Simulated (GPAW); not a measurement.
An input for GPAW 26.7.0 (ZnSe (Stilleite)):

```python
import json
import numpy as np
from gpaw.mpi import world
from gpaw.response.g0w0 import G0W0

gw = G0W0('full.gpw',
    filename='gw',
    kpts=[0],
    bands=(7, 11),
    ecut=90,
    nbands=88,
    integrate_gamma='WS',
    ppa=True,
    xc='rALDA',
    fxc_mode='GWG')
gw.calculate()
res = {mode: {k: v for k, v in r.items() if k != 'sigma_eskwn'}
       for mode, r in gw.all_results.items()}

if world.rank == 0:
    with open('result.json', 'w') as f:
        json.dump(res, f, default=lambda x: x.tolist())
```

```sh
mpirun -n 4 gpaw python run.py
```

The stored states that it reads are on a 6×6×6 mesh. The structure is cubic, space group F-43m (No. 216). The conventional cell has a = 5.668 Å, b = 5.668 Å, c = 5.668 Å, α = 90.00°, β = 90.00°, γ = 90.00°. Nearest to Zn lie 4 Se at 2.45 Å. Nearest to Se lie 4 Zn at 2.45 Å. Farther neighbours and most contacts between anions are not listed.

**Question.** How long will it take on 4 MPI ranks of Arm Neoverse V1, shared host, and how much memory?

It took 2.6 min; on shared hardware allow 79 s to 5.3 min. Peak host memory was 2.3 GiB.

The screening grows as filled bands × empty bands × pairs of k points, times the square of the screening basis for the matrix.

[Paths, hosts, dates, memory and timing lines, banners, echoed tables and standing remarks are left out of the program output.]

[Logs are printed without paths, hosts, clocks, repeated set-up lines and the standing remarks that a program may print on its own settings, such as how far it seeks lower states.]

[Runs of the session that timed out or met a known fault of the program may be left out.]

[Hosts, paths, dates, database ids (printed as entryN), source tags and the programs' standing remarks are cut or masked in the printed files.]
